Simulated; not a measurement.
# An electron started on one Mn atom in Na6MnCl8 (Fm-3m), part 2 of 2

Aim: find out whether an added electron stays on one Mn atom in Na6MnCl8 (Fm-3m) by distorting the lattice there, how its energy compares with the band edge, and how the answer depends on the level of theory. The model is a cell of 60 host atoms.

Plane-wave PAW DFT, PBEsol+U; relaxation of all atoms of a supercell at fixed charge in a uniform background; PAW set soft_1.

So far. Step 2 (Relaxation with the electron, PBEsol+U (7 eV)): The sizes of all changes add to about 0.2 μB, shared by more than 30 atoms in effect: the carrier has spread out.

## Step 4: States in the gap, PBEsol+U (7 eV)

Level of this step: plane-wave PAW DFT, PBEsol+U; single point of a supercell at fixed charge in a uniform background; PAW set soft_1.

A single point on the relaxed atoms asks for the levels and how far each is spread.

File qm1_M19_trap.U7/input.yaml:

```yaml
crystal:
  lattice:
    - [11.16471688, 0.0, 0.0]
    - [0.0, 11.16471688, 0.0]
    - [0.0, 0.0, 11.16471688]
  atoms:
    - { symbol: Na, position: [0.249809, -0.000235, 0.249912] }
    - { symbol: Na, position: [0.249813, 0.499816, 0.749979] }
    - { symbol: Na, position: [0.749645, -8.4e-05, 0.749773] }
    - { symbol: Na, position: [0.749701, 0.499869, 0.249906] }
    - { symbol: Na, position: [-0.000265, 0.249764, 0.249861] }
    - { symbol: Na, position: [-0.00029, 0.749897, 0.749948] }
    - { symbol: Na, position: [0.499695, 0.24987, 0.749888] }
    - { symbol: Na, position: [0.499799, 0.749702, 0.250068] }
    - { symbol: Na, position: [-0.000337, 0.249855, 0.74982] }
    - { symbol: Na, position: [-0.000204, 0.749818, 0.24996] }
    - { symbol: Na, position: [0.499744, 0.249735, 0.249906] }
    - { symbol: Na, position: [0.499685, 0.749884, 0.749949] }
    - { symbol: Na, position: [0.24967, -0.000165, 0.749948] }
    - { symbol: Na, position: [0.24965, 0.499742, 0.249965] }
    - { symbol: Na, position: [0.749767, -0.000147, 0.249784] }
    - { symbol: Na, position: [0.74969, 0.499927, 0.749827] }
    - { symbol: Na, position: [0.249665, 0.249747, -0.000113] }
    - { symbol: Na, position: [0.249899, 0.749834, 0.499965] }
    - { symbol: Na, position: [0.749676, 0.249855, 0.499846] }
    - { symbol: Na, position: [0.749636, 0.749948, -9.5e-05] }
    - { symbol: Na, position: [0.249676, 0.249749, 0.499875] }
    - { symbol: Na, position: [0.249606, 0.749718, -2.3e-05] }
    - { symbol: Na, position: [0.749629, 0.249914, -0.00014] }
    - { symbol: Na, position: [0.749869, 0.74985, 0.499886] }
    - { symbol: Mn, position: [-0.000312, -0.000162, -5.0e-05], spin: 5.0 }
    - { symbol: Mn, position: [-0.000212, 0.499891, 0.499932], spin: 5.0 }
    - { symbol: Mn, position: [0.499738, -0.000179, 0.499931], spin: 4.0 }
    - { symbol: Mn, position: [0.499707, 0.499908, -3.5e-05], spin: 5.0 }
    - { symbol: Cl, position: [0.249736, 0.249733, 0.249884] }
    - { symbol: Cl, position: [0.2497, 0.749845, 0.749986] }
    - { symbol: Cl, position: [0.749711, 0.249933, 0.749845] }
    - { symbol: Cl, position: [0.749769, 0.749873, 0.2499] }
    - { symbol: Cl, position: [0.249667, 0.24981, 0.749876] }
    - { symbol: Cl, position: [0.24979, 0.749777, 0.249951] }
    - { symbol: Cl, position: [0.749745, 0.249832, 0.249858] }
    - { symbol: Cl, position: [0.74971, 0.749911, 0.749911] }
    - { symbol: Cl, position: [-0.000325, 0.230852, -0.000142] }
    - { symbol: Cl, position: [-0.000168, 0.7309, 0.499948] }
    - { symbol: Cl, position: [0.499668, 0.230776, 0.499906] }
    - { symbol: Cl, position: [0.499638, 0.730873, 1.3e-05] }
    - { symbol: Cl, position: [0.268745, -0.000225, 0.499924] }
    - { symbol: Cl, position: [0.268693, 0.499741, -2.1e-05] }
    - { symbol: Cl, position: [0.768681, -9.4e-05, -0.000197] }
    - { symbol: Cl, position: [0.768746, 0.49985, 0.499843] }
    - { symbol: Cl, position: [0.230673, -0.000248, -5.4e-05] }
    - { symbol: Cl, position: [0.230774, 0.499841, 0.499983] }
    - { symbol: Cl, position: [0.730695, -0.000159, 0.499841] }
    - { symbol: Cl, position: [0.730669, 0.499913, -8.6e-05] }
    - { symbol: Cl, position: [-0.000356, -0.000125, 0.768936] }
    - { symbol: Cl, position: [-0.000291, 0.499826, 0.26887] }
    - { symbol: Cl, position: [0.499773, -0.000262, 0.268985] }
    - { symbol: Cl, position: [0.499737, 0.499889, 0.768889] }
    - { symbol: Cl, position: [-0.000243, -0.000215, 0.230973] }
    - { symbol: Cl, position: [-0.000248, 0.499896, 0.73092] }
    - { symbol: Cl, position: [0.499648, -0.000125, 0.730908] }
    - { symbol: Cl, position: [0.49967, 0.499741, 0.230986] }
    - { symbol: Cl, position: [-0.000295, 0.268885, 0.499844] }
    - { symbol: Cl, position: [-0.00037, 0.768787, -5.2e-05] }
    - { symbol: Cl, position: [0.499681, 0.268846, -0.000118] }
    - { symbol: Cl, position: [0.499841, 0.768844, 0.500017] }
  host:
    repeats: [1, 1, 1]
    atoms:
      - { symbol: Na, position: [0.25, 0.0, 0.25] }
      - { symbol: Na, position: [0.25, 0.5, 0.75] }
      # ... 58 more atoms of the perfect host
total_charge: -1
basis:
  ecutwfc: 420
  xc_grid: 2
hamiltonian:
  xc: pbesol
  hubbard:
    sites: [{ species: Mn, l: d, u_eff: 7.0 }]
    projectors: ortho-atomic
  pseudopotentials: { kind: paw, paw: { folder: soft_1 }, xc_functional: pbe }
kpoints:
  mp_grid: { grid: [1, 1, 1] }
magnetization:
  spin_polarized: true
  initial_magnetization: 19
  spin_locking: { lock_magnetization: hard }
scf:
  occupations: { method: fixed }
  max_iter: 100
output:
  forces: true
  charged_corrections:
    epsilon: 2.61
    static_epsilon: 5.74
    defect_position: [0.5, 0.0, 0.5]
  eigenvalues: true
  eigenstates: { localisation: true }
  populations: true
  efg: {}
  write_density: true
  write_potential: true
  volumetric_format: npy
checkpoint:
  read: "../qm1_M19_trap.U7relax.run"
  write: "../qm1_M19_trap.U7.run"
  compress: false
  write_wavefunctions: true
  write_every: 100000
```

The run is started by

```console
$ dft run input.yaml --threads 4 --pin off --max-ram 9420MiB --backend cpu --events-out ev --progress --plain --runs-dir out
```

Numbers of over 12 decimals in the logs are rounded to 6 here.

The program printed:

```text
[...]
Crystal: 60 atoms, lattice volume = 1391.692 Å³
Basis set: ecut = 420 eV, 27201 PW (Γ), exchange–correlation on 150×150×150 points (8 copies of the dense FFT grid, shifted against one another)
Bands: 320, of which v1, the nominal top of the filled ones, is band 251 counted from 1 (250 counted from 0)
Symmetry: 1 space group operations
[...]
k-points: 1
[...]
Starting moments: Σ|m| = 19 μB on 4 of 60 sites; this step starts from the density that it was given
[...]
SCF iter   3: F=-84930.722228 eV  HF=-84930.722229 eV  |F-HF|=1.19e-8  |Δ(HF+E_count)|=   9.05e-7  Δρ=7.92e-7 (↑6.46e-7 ↓7.92e-7)  dr2=3.37e-8  dr2_m=9.56e-10  M=19.000 μB ∫|m|=20.602 μB  ethr=2.00e-11  ⟨swp⟩=9.0  Hψ=4451  notcnv=0
SCF 1 converged in 3 iterations: F = -84930.722228 eV  dr2 = 3.37e-8
[...]
SCF converged after 3 iterations
Magnetization: 19.0000 μB (260.0000 up, 241.0000 down)
Absolute magnetization: 20.6086 μB (∫|ρ↑−ρ↓|, with the PAW one-centre terms)
[...]
Per-site moments (μB) at R_I (Å): [(-0.0062866, 1.151214), (-0.00629344, 1.151389), (-0.00629226, 1.151385), [... 57 left out ...]
Free energy (F): -84930.722228 eV
[...]
Internal energy: -84930.722228 eV  (E = F + TS)
E sigma→0 (E₀):  -84930.722228 eV
Fermi energy:    6.093971 (↑ 1.600295, ↓ 6.180047) eV
[...]
--- Forces (eV/Å), atoms counted from 1 ---
  atom   1  Na    -0.00061038    -0.00030123     0.00009795
  atom   2  Na    -0.00183419     0.00016195    -0.00050088
[...]
atom  47  Cl V_zz =    +3.053885   η = 0.0005   by run symmetry: allowed
[...]
atom  51  Cl V_zz =    +3.054911   η = 0.0014   by run symmetry: allowed
[...]
atom  55  Cl V_zz =    +3.053109   η = 0.0021   by run symmetry: allowed
[...]
atom  60  Cl V_zz =    +3.052048   η = 0.0025   by run symmetry: allowed
[...]
--- Charged-cell corrections in eV (Makov–Payne, q = -1.000 e, ε = 2.610 of the electrons, 5.740 with the ions) ---
[...]
E_corr1          = +0.701033  (monopole, q²α_M/2εL)
  F Makov-Payne    = n/a  (the rows are of the electrons' constant alone; dft place-levels tells what screens the charge)
[...]
--- Band table (eV) ---
[...]
Occupation matrices written to <dir>
--- Löwdin populations: 60 sites ---
  site symbol       q [e]    m [muB]
     0     Na      8.3446    -0.0290
     1     Na      8.3446    -0.0290
     2     Na      8.3446    -0.0290
[...]
6     Na      8.3446    -0.0290
[...]
18     Na      8.3446    -0.0290
[...]
26     Mn     13.7128     4.8509
[...]
38     Cl      7.6270     0.0096
  [... 1 atom left out ...]
    40     Cl      7.6271     0.0095
  [... 5 atoms left out ...]
    46     Cl      7.6270     0.0096
  [... 3 atoms left out ...]
    50     Cl      7.6270     0.0096
  [... 3 atoms left out ...]
    54     Cl      7.6270     0.0095
  [... 4 atoms left out ...]
    59     Cl      7.6270     0.0095
  spilling = 0.003124 (of n_electrons = 501.000000)
```

Run time: 23 s. Hardware: 4 threads of Arm Neoverse V2, shared host; peak memory 2.4 GiB.

States next to the filling edge at the first k-point, on the run's own zero (eigenstates.tsv). The participation number counts the atoms that a state is spread over, of 60; bands count from 0.

```
spin  band  energy (eV)  occupation  participation  largest share on  share
down   235        0.899        1.00           28.7              Cl30   0.06
down   236        0.899        1.00           30.2              Cl34   0.07
down   237        1.075        1.00           35.2              Cl36   0.03
down   238        1.075        1.00           35.2              Cl30   0.03
down   239        1.075        1.00           35.2              Cl34   0.03
down   240        6.180        1.00           59.5               Na2   0.02
down   241        7.700        0.00           11.7              Mn26   0.18
down   242        7.700        0.00           11.1              Mn27   0.18
down   243        7.700        0.00           11.0              Mn26   0.18
down   244        7.771        0.00            7.2              Mn25   0.19
down   245        7.771        0.00            7.2              Mn28   0.19
  up   254        1.126        1.00           18.0              Cl43   0.09
  up   255        1.599        1.00           15.2              Cl52   0.11
  up   256        1.600        1.00           14.2              Cl37   0.14
  up   257        1.600        1.00           12.5              Cl50   0.14
  up   258        1.600        1.00           15.3              Cl39   0.11
  up   259        1.600        1.00           12.6              Cl41   0.14
  up   260        6.008        0.00           52.5              Mn25   0.04
  up   261        7.541        0.00           38.8              Mn25   0.06
  up   262        7.601        0.00           11.6              Mn28   0.22
  up   263        7.601        0.00           11.8              Mn26   0.23
  up   264        7.604        0.00            9.9              Mn27   0.28
```

Under PBEsol+U (7 eV) at the zone centre alone, the highest filled state is spin down, spread over 59 of 60 atoms, and the lowest empty one, 0.17 eV below it, is spin up, spread over 52 of 60 atoms.

Löwdin populations of the atoms near the centre, and their excess over far atoms of the same element, which can also hold differences between inequivalent host sites (the log counts sites from 0):

```
atom  distance from the centre (Å)  electrons  excess
Mn27                          0.00     13.713   0.000
Cl47                          2.58      7.627   0.000
Cl39                          2.58      7.627   0.000
Cl55                          2.58      7.627   0.000
Cl51                          2.58      7.627   0.000
Cl60                          2.58      7.627   0.000
Cl41                          2.58      7.627   0.000
 Na3                          3.94      8.345   0.000
```

Spin density in the ac plane at fractional y = 0.000, through the centre, with atoms of Na and Mn and Cl within 0.45 Å of it.

Ten even steps from '0' (-0.01 × 1e0 e/Å³) to '9' (7.39 × 1e0 e/Å³), each cell a mean:
```
6200000000000000000000000000014
0000000000000000000000000000000
0000000000000000000000000000000
0000000000000000000000000000000
0000000000000000000000000000000
0000000000000000000000000000000
0000000000000000000000000000000
0000000000000000000000000000000
0000000000000000000000000000000
0000000000000000000000000000000
0000000000000002100000000000000
0000000000000039610000000000000
0000000000000026410000000000000
0000000000000000000000000000000
0000000000000000000000000000000
0000000000000000000000000000000
0000000000000000000000000000000
0000000000000000000000000000000
0000000000000000000000000000000
0000000000000000000000000000000
0000000000000000000000000000000
0000000000000000000000000000000
2000000000000000000000000000001
9300000000000000000000000000016
```
Columns run along a (11.2 Å), rows up along c (11.2 Å). Atoms in or near the plane, at fractional coordinates: Na at (0.25, 0.25), Na at (0.75, 0.75), Na at (0.25, 0.75), Na at (0.75, 0.25), Mn at (0.00, 0.00), Mn at (0.50, 0.50), Cl at (0.27, 0.50), Cl at (0.77, 0.00), Cl at (0.23, 0.00), Cl at (0.73, 0.50), Cl at (0.00, 0.77), Cl at (0.50, 0.27), Cl at (0.00, 0.23), Cl at (0.50, 0.73).

Valence density in the ac plane at fractional y = 0.000, through the centre, with atoms of Na and Mn and Cl within 0.45 Å of it. It is the smooth field of the valence electrons, not physical close to the nuclei.

Ten steps, logarithmic in the rise over the least value, from '_' (0 e/Å³) to '@' (23 e/Å³), each cell a mean:
```
@@**--..::--======--..__________________..::========--....++%%
==--..__..::------::..____________________..::------......::--
......______......__________________________........______....
----..______________________......______________________..::--
====--..____::++++::______..------::..____..==++==..__..::--==
--==--..__..**@@@@**..__..--========::..__--%%@@%%--__..::====
====::..__..==%%%%++..__..--==--====::..__::**%%##::____::--==
::::..______..::::..____..::--====--::______::::::________..::
__________________________..::::::....________________________
____________..::::::..______..::....____....::::..____________
__________..::======--....::==****--....::--====--::__________
__________..--==--====::..--##@@@@**::..--==----==::..________
__________..--======--::..--**@@%%++::..--========::..________
__________..::------::..__..::==--::......------::..__________
______________........______........______........____________
....______________________..------::..______________________..
----::______::++++::____..--======--::..__..==++==..____..::--
====--..__..**@@@@**..__..--==--====::..__--%%@@%%--__..::====
--==--..__..==%%%%++..__..::======--::____::**%%##::__..::====
====::..____..::::..______..::::::..________..::::______..--==
::::..__________________________________________________....::
::....____..::::::..________________________..::::....____....
**==::....--======::..____________________::--====--::....--++
@@##==..::====--==--..__________________..::==----==--::::++@@
```
Columns run along a (11.2 Å), rows up along c (11.2 Å). Atoms in or near the plane, at fractional coordinates: Na at (0.25, 0.25), Na at (0.75, 0.75), Na at (0.25, 0.75), Na at (0.75, 0.25), Mn at (0.00, 0.00), Mn at (0.50, 0.50), Cl at (0.27, 0.50), Cl at (0.77, 0.00), Cl at (0.23, 0.00), Cl at (0.73, 0.50), Cl at (0.00, 0.77), Cl at (0.50, 0.27), Cl at (0.00, 0.23), Cl at (0.50, 0.73).

Electrostatic potential energy in the ac plane at fractional y = 0.000, through the centre, with atoms of Na and Mn and Cl within 0.45 Å of it. With pseudopotentials it is smooth inside the atoms' cores, unlike the true potential.

Values in eV, 13 rows by 16 columns, each cell a mean:
```
-38  -5  -1 -25 -18   6   9   9   9   9   7 -10 -27  -8   1 -30
 -1   5   7   5   5   7   8   8   8   8   7   5   4   6   6   1
-32  -3   4 -17 -25   2   6  -9 -14   4   5 -17 -25   2   3 -26
-25   0   4 -28 -39   0   2 -31 -36  -5   4 -28 -39   0   4 -19
  7   8   7   4   3   6   6  -3  -6   5   6   4   3   6   8   7
  9   9   8  -3 -16  -1   3 -17 -23   0   3 -14  -9   7   9   9
  9   9   7 -20 -37 -17  -2 -46 -54 -11  -7 -36 -30   4   9   9
  9   9   8   2  -7   3   5  -7 -11   3   5  -5  -1   7   9   9
  4   7   6   1  -1   5   6 -10 -14   3   6   1  -1   5   7   5
-32  -3   3 -35 -48  -1   2 -31 -36  -5   3 -35 -47  -1   3 -26
-25   0   5  -7 -12   4   7  -1  -4   6   5  -7 -13   4   4 -19
 -2   5   6   2   4   7   8   9   9   9   8   5   2   6   6   0
-48  -9  -4 -32 -25   5   9   9   9   9   7 -16 -34 -13  -1 -40
```
Columns run along a (11.2 Å; values clipped at the 3rd and 97th percentile), rows up along c (11.2 Å). Atoms in or near the plane, at fractional coordinates: Na at (0.25, 0.25), Na at (0.75, 0.75), Na at (0.25, 0.75), Na at (0.75, 0.25), Mn at (0.00, 0.00), Mn at (0.50, 0.50), Cl at (0.27, 0.50), Cl at (0.77, 0.00), Cl at (0.23, 0.00), Cl at (0.73, 0.50), Cl at (0.00, 0.77), Cl at (0.50, 0.27), Cl at (0.00, 0.23), Cl at (0.50, 0.73).

Uncorrected and at zero smearing, the relaxed cell and the carrier in the undistorted cell agree within 0.02 eV.

No level is given here: the program refused to align this charged cell with the host.

## Step 5: Relaxing again with PBEsol+U (6 eV)

U goes from 7.0 to 6.0 eV, from the same distorted start, to see how the trapping follows it.

File qm1_M19_trap.U6relax/input.yaml:

```yaml
crystal:
  lattice:
    - [11.16471688, 0.0, 0.0]
    - [0.0, 11.16471688, 0.0]
    - [0.0, 0.0, 11.16471688]
  atoms:
    - { symbol: Na, position: [0.25, 0.0, 0.25] }
    - { symbol: Na, position: [0.25, 0.5, 0.75] }
[... 24 atom lines left out ...]
    - { symbol: Mn, position: [0.5, 0.0, 0.5], spin: 4.0 }
[... 11 atom lines left out ...]
    - { symbol: Cl, position: [0.5, 0.239688, 0.5] }
[... 1 atom line left out ...]
    - { symbol: Cl, position: [0.260312, 0.0, 0.5] }
[... 5 atom lines left out ...]
    - { symbol: Cl, position: [0.739688, 0.0, 0.5] }
[... 3 atom lines left out ...]
    - { symbol: Cl, position: [0.5, 0.0, 0.260312] }
[... 3 atom lines left out ...]
    - { symbol: Cl, position: [0.5, 0.0, 0.739688] }
[... 4 atom lines left out ...]
    - { symbol: Cl, position: [0.5, 0.760312, 0.5] }
  host:
    repeats: [1, 1, 1]
    atoms:
      - { symbol: Na, position: [0.25, 0.0, 0.25] }
      - { symbol: Na, position: [0.25, 0.5, 0.75] }
      # ... 58 more atoms of the perfect host
total_charge: -1
basis:
  ecutwfc: 420
  xc_grid: 2
hamiltonian:
  xc: pbesol
  hubbard:
    sites: [{ species: Mn, l: d, u_eff: 6.0 }]
    projectors: ortho-atomic
  pseudopotentials: { kind: paw, paw: { folder: soft_1 }, xc_functional: pbe }
kpoints:
  mp_grid: { grid: [1, 1, 1] }
magnetization:
  spin_polarized: true
  initial_magnetization: 19
  spin_locking: { lock_magnetization: hard }
scf:
  occupations: { method: fixed }
  max_iter: 100
output:
  forces: true
  charged_corrections:
    epsilon: 2.61
    static_epsilon: 5.74
    defect_position: [0.5, 0.0, 0.5]
relax:
  f_tol: 0.025
  max_steps: 60
  random_displacement: { amplitude: 0.02, seed: 2237 }
checkpoint:
  write: "../qm1_M19_trap.U6relax.run"
  compress: false
  write_wavefunctions: true
  write_every: 100000
```

The job ended after 84 s (4 threads; peak memory 2.5 GiB).

The relaxation took 3 steps and gained 0.17 eV from the distorted start.

From the single point at the end of this step. The sizes of all changes add to about 0.2 μB, shared by more than 30 atoms in effect: the carrier has spread out.

No level is given here: the program refused to align this charged cell with the host.

## Step 6: Relaxing again with PBEsol+U (4 eV)

U goes from 6.0 to 4.0 eV, from the same distorted start, to see how the trapping follows it.

qm1_M19_trap.U4relax/input.yaml, as its differences from qm1_M19_trap.U6relax/input.yaml of step 5:

```diff
@@ -35,3 +35,3 @@
   hubbard:
-    sites: [{ species: Mn, l: d, u_eff: 6.0 }]
+    sites: [{ species: Mn, l: d, u_eff: 4.0 }]
     projectors: ortho-atomic
@@ -58,3 +58,3 @@
 checkpoint:
-  write: "../qm1_M19_trap.U6relax.run"
+  write: "../qm1_M19_trap.U4relax.run"
   compress: false
```

Run time: 89 s. Hardware: 4 threads; peak memory 2.5 GiB; 5.8 min of CPU time.

The relaxation took 3 steps and gained 0.20 eV from the distorted start.

From the single point at the end of this step. The sizes of all changes add to about 0.2 μB, shared by more than 30 atoms in effect: the carrier has spread out.

No level is given here: the program refused to align this charged cell with the host.

## Step 7: All levels of theory side by side

| level of theory | atoms | atoms that share the moment | localised | time for the trial state |
| --- | --- | --- | --- | --- |
| PBEsol+U (7 eV) | relaxed | more than 30 | no | 1.7 min |
| PBEsol+U (6 eV) | relaxed | more than 30 | no | 1.8 min |
| PBEsol+U (4 eV) | relaxed | more than 30 | no | 1.9 min |

## Step 8: What came out

| Property | Result |
| --- | --- |
| carrier localised (PBEsol+U (7 eV)) | no |
| carrier localised (PBEsol+U (6 eV)) | no |
| carrier localised (PBEsol+U (4 eV)) | no |

With PBEsol+U (7 eV) the electron did not stay localised from this start: it is shared by more than 30 of the 60 atoms in effect. It spreads at every relaxed level of theory in the table. The host's magnetic order was assumed (ferromagnetic, high spin) and need not be the ground state. The total moment is locked, so a carrier of the other spin direction was not tried. The point with the carrier in the undistorted cell ran without the search for lower states. One trial site was relaxed, so another site or form can lie lower. What this leaves open: sampling at the zone centre alone can move energies of charged and open-shell states by tenths of an eV or more in cells of this size; gap and trapping depend on the U chosen (Mn d 7.0 eV).

[Logs are printed without paths, hosts, clocks, repeated set-up lines and the standing remarks that a program may print on its own settings, such as how far it seeks lower states.]

[Hosts, paths, dates, database ids (printed as entryN), source tags and the programs' standing remarks are cut or masked in the printed files.]

[For some hosts the program warned that the k-mesh of the response run may be too coarse for force constants and the static dielectric constant; such warnings are not shown here.]
